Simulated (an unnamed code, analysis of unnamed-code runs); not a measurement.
# Li_Zn (0) in a 64-atom cell of ZnS (F-43m)

How does the lattice of ZnS (F-43m) respond to Li_Zn at charge 0, and which states lie at the filling edge? The model is a cell of 64 host atoms with 1 Zn taken out and 1 Li put in.

Main program and level: unnamed code; plane-wave PAW DFT, PBE; relaxation and single points of a defect supercell.

This is a report of a sequence of runs, with most program output left out.

## (1) Set-up

The cell holds 64 atoms: 31 Zn, 32 S and 1 Li. Cell: a = 10.887 Å, b = 10.887 Å, c = 10.887 Å, α = 90.0°, β = 90.0°, γ = 90.0°. It derives from ZnS (space group F-43m). Nearest the centre at fractional (0.500, 0.500, 0.500): Li57 at 0.00 Å, S31 at 2.36 Å, S53 at 2.36 Å, S8 at 2.36 Å, S46 at 2.36 Å, Zn50 at 3.85 Å, Zn28 at 3.85 Å, Zn12 at 3.85 Å.

Structure file:

```xyz
64
Lattice="10.8871 0.0000 0.0000 0.0000 0.0000 -10.8871 0.0000 10.8871 0.0000" Properties=species:S:1:pos:R:3 pbc="T T T"
Zn    0.0000    0.0000    0.0000
Zn    0.0000    2.7218   -2.7218
Zn    2.7218    2.7218    0.0000
Zn    2.7218    0.0000   -2.7218
S     1.3609    4.0826   -1.3609
S     1.3609    1.3609   -4.0826
S     4.0826    1.3609   -1.3609
S     4.0826    4.0826   -4.0826
Zn    0.0000    5.4435    0.0000
Zn    0.0000    8.1653   -2.7218
Zn    2.7218    8.1653    0.0000
Zn    2.7218    5.4435   -2.7218
S     1.3609    9.5262   -1.3609
S     1.3609    6.8044   -4.0826
S     4.0826    6.8044   -1.3609
S     4.0826    9.5262   -4.0826
Zn    0.0000    0.0000   -5.4435
Zn    0.0000    2.7218   -8.1653
Zn    2.7218    2.7218   -5.4435
Zn    2.7218    0.0000   -8.1653
S     1.3609    4.0826   -6.8044
S     1.3609    1.3609   -9.5262
S     4.0826    1.3609   -6.8044
S     4.0826    4.0826   -9.5262
Zn    0.0000    5.4435   -5.4435
Zn    0.0000    8.1653   -8.1653
Zn    2.7218    8.1653   -5.4435
Zn    2.7218    5.4435   -8.1653
S     1.3609    9.5262   -6.8044
S     1.3609    6.8044   -9.5262
S     4.0826    6.8044   -6.8044
S     4.0826    9.5262   -9.5262
Zn    5.4435    0.0000    0.0000
Zn    5.4435    2.7218   -2.7218
Zn    8.1653    2.7218    0.0000
Zn    8.1653    0.0000   -2.7218
S     6.8044    4.0826   -1.3609
S     6.8044    1.3609   -4.0826
S     9.5262    1.3609   -1.3609
S     9.5262    4.0826   -4.0826
Zn    5.4435    5.4435    0.0000
Zn    5.4435    8.1653   -2.7218
Zn    8.1653    8.1653    0.0000
Zn    8.1653    5.4435   -2.7218
S     6.8044    9.5262   -1.3609
S     6.8044    6.8044   -4.0826
S     9.5262    6.8044   -1.3609
S     9.5262    9.5262   -4.0826
Zn    5.4435    0.0000   -5.4435
Zn    5.4435    2.7218   -8.1653
Zn    8.1653    2.7218   -5.4435
Zn    8.1653    0.0000   -8.1653
S     6.8044    4.0826   -6.8044
S     6.8044    1.3609   -9.5262
S     9.5262    1.3609   -6.8044
S     9.5262    4.0826   -9.5262
Li    5.4435    5.4435   -5.4435
Zn    5.4435    8.1653   -8.1653
Zn    8.1653    8.1653   -5.4435
Zn    8.1653    5.4435   -8.1653
S     6.8044    9.5262   -6.8044
S     6.8044    6.8044   -9.5262
S     9.5262    6.8044   -6.8044
S     9.5262    9.5262   -9.5262
```

Known beforehand: the electronic dielectric constant, 5.95, and the static one, 9.38, from a response run on this crystal (DFPT, PBE) at that run's own cell.

The cell's shortest repeat is 10.9 Å.

The total moment is held at 1 μB.

## (2) Relaxation, PBE

Random displacements of about 0.05 Å break the site symmetry at the start, so that the relaxation can reach a distorted minimum if there is one. Forces are taken at the zone centre alone. The electron count is odd, so at least one spin is unpaired; this run locks the moment at 1 μB.

File q0_M1.relax_smeared/input.yaml:

```yaml
crystal:
  lattice:
    - [5.44352642, 0.0, 0.0]
    - [0.0, 0.0, -5.44352642]
    - [0.0, 5.44352642, 0.0]
  atoms:
    - { symbol: Zn, position: [0.0, 0.0, 0.0] }
    - { symbol: Zn, position: [0.0, 0.5, 0.5] }
    - { symbol: Zn, position: [0.5, 0.0, 0.5] }
    - { symbol: Zn, position: [0.5, 0.5, 0.0] }
    - { symbol: S, position: [0.25, 0.25, 0.75] }
    - { symbol: S, position: [0.25, 0.75, 0.25] }
    - { symbol: S, position: [0.75, 0.25, 0.25] }
    - { symbol: S, position: [0.75, 0.75, 0.75] }
  supercell: [2, 2, 2]
  defects: [{ substitution: { at: 56, symbol: Li } }]
basis:
  ecutwfc: 420
  xc_grid: 2
hamiltonian:
  xc: pbe
kpoints:
  mp_grid: { grid: [1, 1, 1] }
magnetization:
  spin_polarized: true
  initial_magnetization: 1
  spin_locking: { lock_magnetization: hard }
scf:
  occupations: { method: fermi_dirac, width: 0.01 }
  max_iter: 60
output:
  forces: true
  charged_corrections: { epsilon: 5.95, static_epsilon: 9.38 }
relax:
  f_tol: 0.01
  max_steps: 80
  random_displacement: { amplitude: 0.05, seed: 9607 }
checkpoint:
  write: "../q0_M1.relax_smeared.run"
  compress: false
  write_wavefunctions: true
  write_every: 100000
```

Started as:

```sh
$ dft run input.yaml --threads 8 --pin off --max-ram 14131MiB --backend cpu --events-out ev --progress --plain --runs-dir out
```

Elapsed: 60 s, on 8 threads of Arm Neoverse V1, shared host; peak memory 2.7 GiB; 7.7 min of CPU time.

The steps of the relaxation:

```
step  energy less that of the first step (eV)  largest force component (eV/Å)
   1                                   0.0000                          0.7393
   2                                  -0.5041                          0.3544
   3                                  -0.6960                          0.0179
   4                                  -0.6965                          0.0017
```

The atoms that moved most (Å, from the sites as typed, ahead of the random displacement, the mean shift of all atoms taken out):

| atom | dx | dy | dz | length |
| --- | --- | --- | --- | --- |
| Zn58 | -0.029 | -0.015 | 0.015 | 0.036 |
| Zn12 | 0.015 | -0.028 | -0.015 | 0.035 |
| Zn34 | -0.028 | 0.015 | -0.015 | 0.035 |
| Zn51 | -0.015 | 0.015 | -0.028 | 0.035 |
| Zn42 | 0.028 | -0.015 | -0.015 | 0.035 |
| Zn28 | 0.015 | 0.028 | 0.015 | 0.035 |
| Zn50 | 0.028 | 0.015 | 0.015 | 0.035 |
| Zn59 | -0.015 | -0.015 | 0.028 | 0.035 |

The largest force component ends at 0.0017 eV/Å, within the tolerance of 0.01 eV/Å. The energy fell by 0.70 eV, counted from the randomly displaced start.

Neighbours of Li57 at the end:

```csv
atom,distance (Å)
S8,2.388
S31,2.388
S53,2.388
S46,2.388
Zn12,3.828
Zn50,3.828
Zn28,3.828
Zn34,3.828
Zn58,3.828
Zn60,3.828
Zn42,3.828
Zn19,3.828
Zn51,3.828
Zn59,3.828
Zn27,3.828
Zn44,3.829
```

## (3) Levels and charges at this geometry

The relaxed structure is kept and the sampling changed to a 2×2×2 shifted mesh. This run also reports how far each state near the gap is spread, and the spin density at the nuclei.

The sampling is now a 2×2×2 shifted mesh.

File q0_M1.point/input.yaml:

```yaml
crystal:
  checkpoint: "../q0_M1.relax_smeared.run"
  host: checkpoint
basis:
  ecutwfc: 420
  xc_grid: 2
hamiltonian:
  xc: pbe
kpoints:
  mp_grid: { grid: [2, 2, 2], shift: [0.5, 0.5, 0.5] }
magnetization:
  spin_polarized: true
  initial_magnetization: 1
  spin_locking: { lock_magnetization: hard }
scf:
  occupations: { method: fermi_dirac, width: 0.01 }
  max_iter: 60
output:
  forces: true
  eigenvalues: true
  charged_corrections:
    epsilon: 5.95
    static_epsilon: 9.38
    defect_position: [0.5, 0.5, 0.5]
  eigenstates: { localisation: true }
  populations: true
  efg: {}
  band_densities: [{ bands: [v1, v1] }, { bands: [c1, c1] }]
  write_density: true
  write_potential: true
  volumetric_format: npy
  elf: true
checkpoint:
  read: "../q0_M1.relax_smeared.run"
  write: "../q0_M1.point.run"
  compress: false
  write_wavefunctions: false
  write_every: 100000
```

The job ended after 3.7 min (8 threads; peak memory 9.7 GiB).

Under PBE at a 2×2×2 shifted mesh the largest force component on this structure is 0.01 eV/Å.

States next to the filling edge at the first k-point, on the run's own zero (eigenstates.tsv). The participation number counts the atoms that a state is spread over, of 64; bands count from 0.

| spin | band | energy (eV) | occupation | participation | largest share on | share |
| --- | --- | --- | --- | --- | --- | --- |
| down | 278 | 4.797 | 1.00 | 15.7 | S8 | 0.21 |
| down | 279 | 4.881 | 1.00 | 43.1 | S16 | 0.04 |
| down | 280 | 4.939 | 1.00 | 33.3 | S31 | 0.10 |
| down | 281 | 4.939 | 1.00 | 33.3 | S46 | 0.09 |
| down | 282 | 5.264 | 0.50 | 45.1 | S31 | 0.05 |
| down | 283 | 5.264 | 0.50 | 45.0 | S46 | 0.05 |
| down | 284 | 8.266 | 0.00 | 62.1 | Zn1 | 0.02 |
| down | 285 | 8.762 | 0.00 | 60.0 | Zn2 | 0.03 |
| down | 286 | 9.223 | 0.00 | 57.9 | Zn35 | 0.03 |
| down | 287 | 9.223 | 0.00 | 57.9 | Zn18 | 0.03 |
| down | 288 | 9.243 | 0.00 | 58.2 | Zn1 | 0.03 |
| up | 278 | 4.767 | 1.00 | 16.8 | S8 | 0.20 |
| up | 279 | 4.859 | 1.00 | 43.1 | S16 | 0.04 |
| up | 280 | 4.912 | 1.00 | 34.1 | S31 | 0.10 |
| up | 281 | 4.912 | 1.00 | 34.0 | S46 | 0.08 |
| up | 282 | 5.238 | 1.00 | 45.8 | S31 | 0.05 |
| up | 283 | 5.238 | 1.00 | 45.8 | S46 | 0.05 |
| up | 284 | 8.256 | 0.00 | 62.1 | Zn1 | 0.02 |
| up | 285 | 8.755 | 0.00 | 60.0 | Zn2 | 0.03 |
| up | 286 | 9.217 | 0.00 | 57.8 | Zn35 | 0.03 |
| up | 287 | 9.217 | 0.00 | 57.8 | Zn10 | 0.03 |
| up | 288 | 9.237 | 0.00 | 58.2 | Zn1 | 0.03 |

Valence electrons by atom (Löwdin), nearest atoms first, with the excess over far atoms of the same element, which can also hold differences between inequivalent host sites (the log counts sites from 0):

```csv
atom,distance from the centre (Å),electrons,excess
Li57,0.00,2.407,-
S53,2.39,7.057,-0.007
S46,2.39,7.057,-0.007
S31,2.39,7.057,-0.007
S8,2.39,7.057,-0.007
Zn60,3.83,10.725,-0.001
Zn59,3.83,10.725,-0.001
Zn51,3.83,10.725,-0.001
```

The atoms' spheres hold 0.74 of the 1 μB, none over 0.03 μB.

Isotropic hyperfine couplings from the contact spin densities (Fermi contact term with core polarisation, no dipolar part), the largest:

| atom | isotope | distance from the centre (Å) | contact spin density (e/Å³) | A (MHz) |
| --- | --- | --- | --- | --- |
| Zn59 | 67Zn | 3.83 | -0.0974 | -4.0 |
| Zn42 | 67Zn | 3.83 | -0.0974 | -4.0 |
| Zn44 | 67Zn | 3.83 | -0.0974 | -4.0 |
| Zn19 | 67Zn | 3.83 | -0.0973 | -4.0 |
| Zn50 | 67Zn | 3.83 | -0.0974 | -4.0 |
| Zn12 | 67Zn | 3.83 | -0.0973 | -4.0 |
| Zn60 | 67Zn | 3.83 | -0.0973 | -4.0 |
| Zn51 | 67Zn | 3.83 | -0.0973 | -4.0 |
| Zn28 | 67Zn | 3.83 | -0.0973 | -4.0 |
| Zn34 | 67Zn | 3.83 | -0.0973 | -4.0 |

Spin density in the ac plane at fractional y = 0.500, through the centre, with atoms of Zn and Li within 0.45 Å of it.

Ten even steps from '_' (-0.02 × 1e-2 e/Å³) to '@' (1.46 × 1e-2 e/Å³), each cell a mean:
```
==..________________________..--::__________________________::
______________________________________________________________
______________________________________________________________
______________________________________________________________
______________________________________________________________
____________..**%%..________________________--@@--____________
______________--==__________________________::++::____________
______________________________________________________________
______________________________________________________________
______________________________________________________________
______________________________________________________________
##..________________________________________________________==
--..________________________________________________________::
______________________________________________________________
______________________________________________________________
______________________________________________________________
______________________________________________________________
____________..##%%..________________________==@@--____________
______________--==__________________________..==::____________
______________________________________________________________
______________________________________________________________
______________________________________________________________
______________________________________________________________
%%::________________________..##==__________________________==
```
Columns run along a (10.9 Å), rows up along c (10.9 Å). Atoms in or near the plane, at fractional coordinates: Zn at (0.00, 0.00), Zn at (0.25, 0.25), Zn at (0.00, 0.50), Zn at (0.25, 0.75), Zn at (0.50, 0.00), Zn at (0.75, 0.25), Li at (0.50, 0.50), Zn at (0.75, 0.75).

Electrostatic potential energy in the ac plane at fractional y = 0.500, through the centre, with atoms of Zn and Li within 0.45 Å of it. With pseudopotentials it is smooth inside the atoms' cores, unlike the true potential.

Ten even steps from '0' (-34 eV) to '9' (11 eV), each cell a mean:
```
0158999999998510037999999999730
4689999999999864578999999999875
8999999999999998899999999999998
9999998878999999999998878899999
9999984224799999999986323689999
9999961001589999999983000389999
9999962002699999999984001489999
9999986446899999999997545799999
9999999889999999999999989999999
7899999999999999999999999999988
2379999999999975689999999999852
0048999999999841269999999999720
0158999999999853379999999999730
4689999999999987889999999999875
9999999999999999999999999999999
9999998778999999999998878899999
9999984224799999999986213689999
9999961001589999999983000389999
9999972002699999999984101489999
9999986546899999999997545799999
9999999999999999999999989999999
7899999999999987789999999999987
2379999999999732258999999999852
0048999999998410027999999999720
```
Columns run along a (10.9 Å; values clipped at the 3rd and 97th percentile), rows up along c (10.9 Å). Atoms in or near the plane, at fractional coordinates: Zn at (0.00, 0.00), Zn at (0.25, 0.25), Zn at (0.00, 0.50), Zn at (0.25, 0.75), Zn at (0.50, 0.00), Zn at (0.75, 0.25), Li at (0.50, 0.50), Zn at (0.75, 0.75).

ELF of down spins in the ac plane at fractional y = 0.500, through the centre, with atoms of Zn and Li within 0.45 Å of it. It is the smooth field of the valence electrons, not physical close to the nuclei.

Ten even steps from '_' (0.00) to '@' (0.97), each cell a mean:
```
____......____________......______........__________........__
....::----::..____..::----::........::----::______..----::....
..::--++++==::....::==++++--::....::==++==--......--==++==::..
__..--====--::....::--====--..__..::======::......::======::..
____..::::....____....::::..______..::::::....__....::::::..__
______......________......____________......______......______
______........______......__________........______........____
__..::----::........::----::..____..------::......::------..__
..::--++++==::....::==++++==::__..--++++++--......--==++==::..
....--====--::..__::==++**++..____--****++--..__..::====--::..
__....::::..________::----..__::::__::--::..______..::::::....
____......__________________++@@@@..__________________......__
____......____________....__--##**..__....__________........__
....::----::..____..--==++--______..==++==::______..----::....
..::--++++==::....::==++**++::__..--****++--......--==++==::..
__..--====--::....::--==++==..____::==++==::......::======::..
____..::::::..____..::::::..______..::::::....__....::::::..__
______......________......____________......______......______
______........______......__________........______........____
__..::----::........::----::..____..------::......::------..__
..::--++++==::....::==++++--::....::==++==--......--==++==::..
....--====--::____::--====--......::--====::..__..::====--::..
__....::::..________..::::....__....::::::..______..::::::....
____......____________......________....______________......__
```
Columns run along a (10.9 Å), rows up along c (10.9 Å). Atoms in or near the plane, at fractional coordinates: Zn at (0.00, 0.00), Zn at (0.25, 0.25), Zn at (0.00, 0.50), Zn at (0.25, 0.75), Zn at (0.50, 0.00), Zn at (0.75, 0.25), Li at (0.50, 0.50), Zn at (0.75, 0.75).

## (4) One more run at this charge

The first relaxation is repeated from another random start, with a change in its input.

File q0_M1.try0/input.yaml:

```yaml
crystal:
  lattice:
    - [5.44352642, 0.0, 0.0]
    - [0.0, 0.0, -5.44352642]
    - [0.0, 5.44352642, 0.0]
  atoms:
    - { symbol: Zn, position: [0.0, 0.0, 0.0] }
    - { symbol: Zn, position: [0.0, 0.5, 0.5] }
    - { symbol: Zn, position: [0.5, 0.0, 0.5] }
    - { symbol: Zn, position: [0.5, 0.5, 0.0] }
    - { symbol: S, position: [0.25, 0.25, 0.75] }
    - { symbol: S, position: [0.25, 0.75, 0.25] }
    - { symbol: S, position: [0.75, 0.25, 0.25] }
    - { symbol: S, position: [0.75, 0.75, 0.75] }
  supercell: [2, 2, 2]
  defects: [{ substitution: { at: 56, symbol: Li } }]
basis:
  ecutwfc: 420
  xc_grid: 2
hamiltonian:
  xc: pbe
kpoints:
  mp_grid: { grid: [1, 1, 1] }
magnetization:
  spin_polarized: true
  initial_magnetization: 1
  spin_locking: { lock_magnetization: hard }
scf:
  occupations: { method: fermi_dirac, width: 0.01 }
  max_iter: 60
output:
  forces: true
  charged_corrections:
    epsilon: 5.95
    static_epsilon: 9.38
    defect_position: [0.5, 0.5, 0.5]
relax:
  f_tol: 0.01
  max_steps: 40
  random_displacement: { amplitude: 0.3, seed: 9707 }
```

The job ended after 85 s (8 threads; peak memory 2.5 GiB; 11 min of CPU time).

The change under test: another random start. Keys that steer the run, such as step limits, occupations and the start, can differ too, as the input shows.

Step by step:

| step | energy less that of the first step (eV) | largest force component (eV/Å) |
| --- | --- | --- |
| 1 | 0.0000 | 7.1773 |
| 2 | -18.6326 | 2.9633 |
| 3 | -25.8674 | 1.0117 |
| 4 | -27.2485 | 0.0441 |
| 5 | -27.2485 | 0.0439 |
| 6 | -27.2526 | 0.0033 |
| 7 | -27.2526 | 0.0033 |

The atoms that moved most (Å, from the sites as typed, ahead of the random displacement, the mean shift of all atoms taken out):

```
atom      dx      dy      dz  length
Zn42   0.029  -0.015  -0.016   0.036
Zn58  -0.028  -0.015   0.015   0.036
Zn34  -0.028   0.015  -0.015   0.036
Zn27   0.016  -0.015  -0.028   0.036
Zn59  -0.015  -0.015   0.028   0.036
Zn50   0.029   0.015   0.014   0.035
Zn60  -0.015  -0.028   0.015   0.035
Zn19   0.015   0.015   0.028   0.035
```

With the change (another random start) the relaxation ends 0.000 eV above the first, level with it.

## (5) Outcome

| Property | Result |
| --- | --- |
| charge | 0 |
| total moment | 1.00 μB, locked in the input |
| energy gained in the first finished relaxation of this state as set up | 0.70 eV, from the randomly displaced start |
| largest displacement from the ideal sites | 0.04 Å |
| neighbours of Li57 | S 2.39, S 2.39, S 2.39, S 2.39, Zn 3.83, Zn 3.83, Zn 3.83, Zn 3.83, Zn 3.83, Zn 3.83, Zn 3.83, Zn 3.83, Zn 3.83, Zn 3.83 Å |
| move of Li57 off its site | 0.00 Å |
| states at the filling edge | filled in part |

**Reading.** At charge 0 the cell relaxes by 0.70 eV from its start (a figure that depends in part on that start) in its first finished relaxation; after the last one (PBE) atoms stand up to 0.04 Å from the ideal sites. place-levels (PBE) holds charge 0 at 1 μB, and puts (0/−1) at 0.07 eV above the valence top, with a gap of 2.02 eV. The energy fell by 0.697 eV from the randomly displaced start; against the sites as typed, Zn58 ends farthest off, by 0.04 Å, once the mean shift is taken out. Under PBE at a 2×2×2 shifted mesh, some levels at the filling edge are filled in part, under a smearing of 0.01 eV. Under PBE the spin or a carrier reads as spread out; as far as it is, those hyperfine couplings shrink as the cell grows and aren't those of a centre alone. With the change (another random start) the relaxation ends 0.000 eV above the first, level with it. Limits: PBE makes the gap too small and tends to spread out bound carriers.

[Logs are printed without paths, hosts, clocks, repeated set-up lines and the standing remarks that a program may print on its own settings, such as how far it seeks lower states.]

[Hosts, paths, dates, database ids (printed as entryN), source tags and the programs' standing remarks are cut or masked in the printed files.]

[A defect's name tells the site on which it was built; relaxed atoms can leave that site.]

[For some hosts the program warned that the k-mesh of the response run may be too coarse for force constants and the static dielectric constant; such warnings are not shown here.]
